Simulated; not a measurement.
# Si_Li (0) in a 54-atom cell of LiF (Fm-3m), part 2 of 2

How does the lattice of LiF (Fm-3m) respond to Si_Li at charge 0, and which states lie at the filling edge? The model is a cell of 54 host atoms with 1 Li taken out and 1 Si put in.

Plane-wave PAW DFT, PBEsol; relaxation and single points of a defect supercell.

So far: Set-up; Geometry, PBEsol.

### Step 3. Single point on the relaxed structure

Level of this step: plane-wave PAW DFT, PBEsol; single point of a neutral defect supercell on the structure relaxed with PBEsol; PAW set soft_1.

The relaxed structure is kept and the sampling changed to a 2×2×2 shifted mesh. This run also reports how far each state near the gap is spread, and the spin density at the nuclei.

The sampling is now a 2×2×2 shifted mesh.

The input, q0_M1.point/input.yaml:

```yaml
crystal:
  checkpoint: "../q0_M1.relax.run"
  host: checkpoint
basis:
  ecutwfc: 420
  xc_grid: 2
hamiltonian:
  xc: pbesol
  pseudopotentials: { kind: paw, paw: { folder: soft_1 }, xc_functional: pbe }
kpoints:
  mp_grid: { grid: [2, 2, 2], shift: [0.5, 0.5, 0.5] }
magnetization:
  spin_polarized: true
  initial_magnetization: 1
  spin_locking: { lock_magnetization: hard }
scf:
  occupations: { method: fermi_dirac, width: 0.01 }
  max_iter: 100
output:
  forces: true
  eigenvalues: true
  charged_corrections:
    epsilon: 2.09
    static_epsilon: 9.46
    defect_position: [0.666667, 0.666667, 0.333333]
  eigenstates: { localisation: true }
  populations: true
  efg: {}
checkpoint:
  read: "../q0_M1.relax.run"
  write: "../q0_M1.point.run"
  compress: false
  write_wavefunctions: false
  write_every: 100000
```

Run with:

```sh
$ dft run input.yaml --threads 4 --pin off --max-ram 7536MiB --backend cpu --events-out ev --progress --plain --runs-dir out
```

Numbers of over 12 decimals in the logs are rounded to 6 here.

The log of the run:

```text
[...]
crystal.checkpoint: the structure is that of <dir>, a `relax` run, at its step 16: its result, under pbesol at a charge of 0 e; 54 atoms read, 0 with a starting moment; crystal.structure_sha256 for this input is
[...]
Crystal: 54 atoms, lattice volume = 434.138 Å³
Basis set: ecut = 420 eV, 8441 PW (Γ), exchange–correlation on 120×120×120 points (8 copies of the dense FFT grid, shifted against one another)
Bands: 190, of which v1, the nominal top of the filled ones, is band 136 counted from 1 (135 counted from 0)
Symmetry: 1 space group operations
[...]
k-points: 4 of 8 (time reversal used)
[...]
Stability of the state it starts from, as read at its close in the collinear treatment: not read negative (Ritz values of 1 − χ₀K, real part plus size of imaginary part, from 0.98 to 1.1, by its mixing steps under no symmetry); [...]
Starting moments: Σ|m| = 1 μB on 54 of 54 sites; this step starts from the density that it was given
[...]
iter 1 solved again at ethr=8.36e-7 eV; its pass at ethr=3.10e-3 eV (dr2=2.27e-3 eV) is discarded
[...]
SCF iter   7: F=-27587.468909 eV  HF=-27587.468909 eV  |F-HF|=1.71e-10  |Δ(HF+E_count)|=   4.78e-9  Δρ=5.66e-7 (↑5.66e-7 ↓5.37e-7)  dr2=4.58e-9  dr2_m=1.87e-10  M=1.000 μB ∫|m|=1.046 μB  ethr=1.81e-11  ⟨swp⟩=3.0  Hψ=3296  notcnv=0
SCF 1 converged in 7 iterations: F = -27587.468909 eV  dr2 = 4.58e-9
[...]
SCF converged after 7 iterations
[...]
Magnetization: 1.0000 μB (136.0000 up, 135.0000 down)
Absolute magnetization: 1.0509 μB (∫|ρ↑−ρ↓|, with the PAW one-centre terms)
[...]
Per-site moments (μB) at R_I (Å): [(-0.000103333, 0.777125), (0.000601662, 0.800039), (5.841080478699716e-5, 0.824487), [... 51 left out ...]
Free energy (F): -27587.468909 eV
[...]
Internal energy: -27587.468909 eV  (E = F + TS)
E sigma→0 (E₀):  -27587.468909 eV
Fermi energy:    8.196238 (↑ 8.526212, ↓ 6.741168) eV
[...]
--- Forces (eV/Å), atoms counted from 1 ---
  atom   1  Li     0.00054796     0.00063445    -0.00418540
  atom   2  F     -0.00140397     0.00467439     0.00238803
  [... 12 atoms left out ...]
  atom  15  Li    -0.00380041     0.00115912     0.00354377
  [... 12 atoms left out ...]
  atom  28  F     -0.00074035    -0.03619770    -0.04275120
  [... 3 atoms left out ...]
  atom  32  F     -0.02250466    -0.02367854    -0.02242011
  atom  33  Li     0.00410269     0.00020517    -0.00256883
  atom  34  F      0.03948954     0.03641334     0.00094550
  [... 9 atoms left out ...]
  atom  44  F     -0.03935740    -0.03454671     0.00020367
  [... 1 atom left out ...]
  atom  46  F      0.02172037     0.02443583     0.02317384
  [... 3 atoms left out ...]
  atom  50  F      0.00002447     0.03471917     0.04235327
  atom  51  Si    -0.00049738     0.00044957     0.00128210
  [... 1 atom left out ...]
  atom  53  Li     0.00192933    -0.00034991    -0.00364214
  [... 1 atom left out ...]
  max |Σ_I F_I| component: 1.08e-7 eV/Å
--- PAW observables at the nuclei: V_zz in 10²¹ V/m², potentials from the cell's mean, atoms counted from 1 ---
  [... 28 lines on atoms farther from the defect left out ...]
  atom  15  Li V_zz =    +0.058232   η = 0.7586   by run symmetry: allowed
            electrostatic potential = -166.957907 V   contact ρ = 92.994979 e/Å³   contact ρ_s (e/Å³): all electrons +0.020604, valence +0.020565
  [... 24 lines on atoms farther from the defect left out ...]
  atom  28  F  V_zz =    +2.689522   η = 0.8239   by run symmetry: allowed
[...]
atom  32  F  V_zz =    -3.503142   η = 0.0133   by run symmetry: allowed
[...]
atom  33  Li V_zz =    +0.058230   η = 0.7624   by run symmetry: allowed
[...]
atom  34  F  V_zz =    +2.629148   η = 0.8297   by run symmetry: allowed
[...]
atom  44  F  V_zz =    +2.613801   η = 0.8325   by run symmetry: allowed
[...]
atom  46  F  V_zz =    -3.496284   η = 0.0131   by run symmetry: allowed
[...]
atom  50  F  V_zz =    +2.553663   η = 0.8422   by run symmetry: allowed
[...]
atom  51  Si V_zz =   -16.870431   η = 0.0017   by run symmetry: allowed
[...]
atom  53  Li V_zz =    +0.058346   η = 0.7703   by run symmetry: allowed
[...]
--- Band table (eV; the first three rows and the last of 8) ---
[...]
[... further k-points left out ...]
--- Löwdin populations: 54 sites ---
  site symbol       q [e]    m [muB]
     0     Li      2.2207    -0.0001
     1      F      7.7203     0.0006
  [... 12 atoms left out ...]
    14     Li      2.2313     0.0052
  [... 12 atoms left out ...]
    27      F      7.6077     0.0086
  [... 3 atoms left out ...]
    31      F      7.6921     0.0521
    32     Li      2.2314     0.0053
    33      F      7.6092     0.0083
  [... 9 atoms left out ...]
    43      F      7.6095     0.0083
  [... 1 atom left out ...]
    45      F      7.6921     0.0521
  [... 3 atoms left out ...]
    49      F      7.6108     0.0081
    50     Si      3.6243     0.7988
  [... 1 atom left out ...]
    52     Li      2.2313     0.0052
  [... 1 atom left out ...]
  spilling = 0.005965 (of n_electrons = 271.000000)
```

Run time: 50 s. Hardware: 4 threads of Intel Xeon Platinum 8375C at 2.90GHz (Ice Lake), shared host; peak memory 2 GiB.

The column dr2 measures how far the density is from self-consistency, as an energy; F and HF (Harris–Foulkes) agree once it is small.

Under PBEsol at a 2×2×2 shifted mesh the largest force component on this structure is 0.04 eV/Å.

From eigenstates.tsv, first k-point; energies on the run's zero. The participation number counts the atoms that a state is spread over, of 54; bands count from 0.

```csv
spin,band,energy (eV),occupation,participation,largest share on,share
down,129,1.194,1.00,17.6,F46,0.12
down,130,1.375,1.00,9.8,F46,0.20
down,131,1.388,1.00,14.2,F46,0.16
down,132,1.398,1.00,11.1,F32,0.18
down,133,1.419,1.00,10.0,F32,0.20
down,134,4.734,1.00,4.5,Si51,0.42
down,135,8.670,0.00,4.2,Si51,0.46
down,136,9.660,0.00,6.2,Si51,0.37
down,137,9.720,0.00,5.8,Si51,0.38
down,138,10.964,0.00,47.7,F6,0.04
down,139,11.885,0.00,45.5,F26,0.03
up,130,1.327,1.00,11.7,F46,0.17
up,131,1.355,1.00,12.7,F32,0.16
up,132,1.365,1.00,15.0,F46,0.15
up,133,1.389,1.00,11.4,F32,0.18
up,134,4.251,1.00,4.9,Si51,0.40
up,135,7.671,1.00,3.8,Si51,0.49
up,136,9.335,0.00,5.8,Si51,0.38
up,137,9.375,0.00,5.6,Si51,0.39
up,138,10.948,0.00,48.0,F6,0.04
up,139,11.861,0.00,43.7,F26,0.03
up,140,12.008,0.00,46.9,F26,0.04
```

Under PBEsol at the first k-point of a 2×2×2 shifted mesh, the highest filled state is spin up, spread over 4 of 54 atoms, and the lowest empty one, 1.00 eV above it, is spin down, spread over 4 of 54 atoms.

Löwdin populations of the atoms near the centre, and their excess over far atoms of the same element, which can also hold differences between inequivalent host sites (the log counts sites from 0):

```csv
atom,distance from the centre (Å),electrons,excess
Si51,0.00,3.624,-
F28,2.11,7.608,-0.113
F44,2.11,7.609,-0.111
F34,2.11,7.609,-0.111
F50,2.12,7.611,-0.109
F46,2.48,7.692,-0.028
F32,2.49,7.692,-0.028
Li15,2.86,2.231,0.011
```

The largest moments in the atoms' spheres: Si51 0.22, F46 0.06, F32 0.06, F28 0.01, F34 0.01, F44 0.01 μB.

Contact couplings A = (2/3) μ0 ge μB gN μN ρs / (2S h), for each element's most abundant magnetic isotope:

```csv
atom,isotope,distance from the centre (Å),contact spin density (e/Å³),A (MHz)
F46,19F,2.48,1.53,956.8
F32,19F,2.49,1.53,956.1
Si51,29Si,0.00,-0.460,60.5
F50,19F,2.12,-0.0655,-40.9
F44,19F,2.11,-0.0648,-40.4
F34,19F,2.11,-0.0643,-40.1
F28,19F,2.11,-0.0625,-38.9
F26,19F,3.45,0.0451,28.1
F52,19F,3.45,0.0439,27.4
F16,19F,3.47,0.0243,15.2
```

From the caveats of place-levels on the PBEsol run of this state at a 2×2×2 shifted mesh, each cut to its opening words:

- charge 0 (1 μB): its alignment with the host at atomic sites is doubtful: the cell is too small to show whether the defect's potential has decayed: take a larger one

### Step 4. Results

| Quantity | Value |
| --- | --- |
| charge | 0 |
| total moment | 1.00 μB, locked in the input |
| energy gained in the first finished relaxation of this state as set up | 2.85 eV, from the randomly displaced start |
| largest displacement from the ideal sites | 0.49 Å |
| neighbours of Si51 | F 2.11, F 2.11, F 2.11, F 2.12, F 2.49, F 2.49 Å |
| move of Si51 off its site | 0.01 Å |
| highest filled state at the first k-point | spin up, spread over 4 of 54 atoms |
| lowest empty state at the first k-point | 1.00 eV above it, spin down, spread over 4 of 54 atoms |
| largest contact hyperfine coupling | 957 MHz (19F, F46) |

What this shows: At charge 0 the cell relaxes by 2.85 eV from its start (a figure that depends in part on that start) in its first finished relaxation; after the last one (PBEsol) atoms stand up to 0.49 Å from the ideal sites; at the first k-point the highest filled state is spread over 4 of 54 atoms and the lowest empty one lies 1.00 eV above it. place-levels (PBEsol) holds charge 0 at 1 μB, and puts (+1/0) at 6.74 eV and (0/−1) at 7.17 eV above the valence top, with a gap of 9.06 eV. The energy fell by 2.850 eV from the randomly displaced start; against the sites as typed, F32 ends farthest off, by 0.49 Å, once the mean shift is taken out. What this leaves open: the images are only 8.5 Å apart; PBEsol makes the gap too small and tends to spread out bound carriers.

[Logs are printed without paths, hosts, clocks, repeated set-up lines and the standing remarks that a program may print on its own settings, such as how far it seeks lower states.]

[Hosts, paths, dates, database ids (printed as entryN), source tags and the programs' standing remarks are cut or masked in the printed files.]

[A defect's name tells the site on which it was built; relaxed atoms can leave that site.]

[For some hosts the program warned that the k-mesh of the response run may be too coarse for force constants and the static dielectric constant; such warnings are not shown here.]
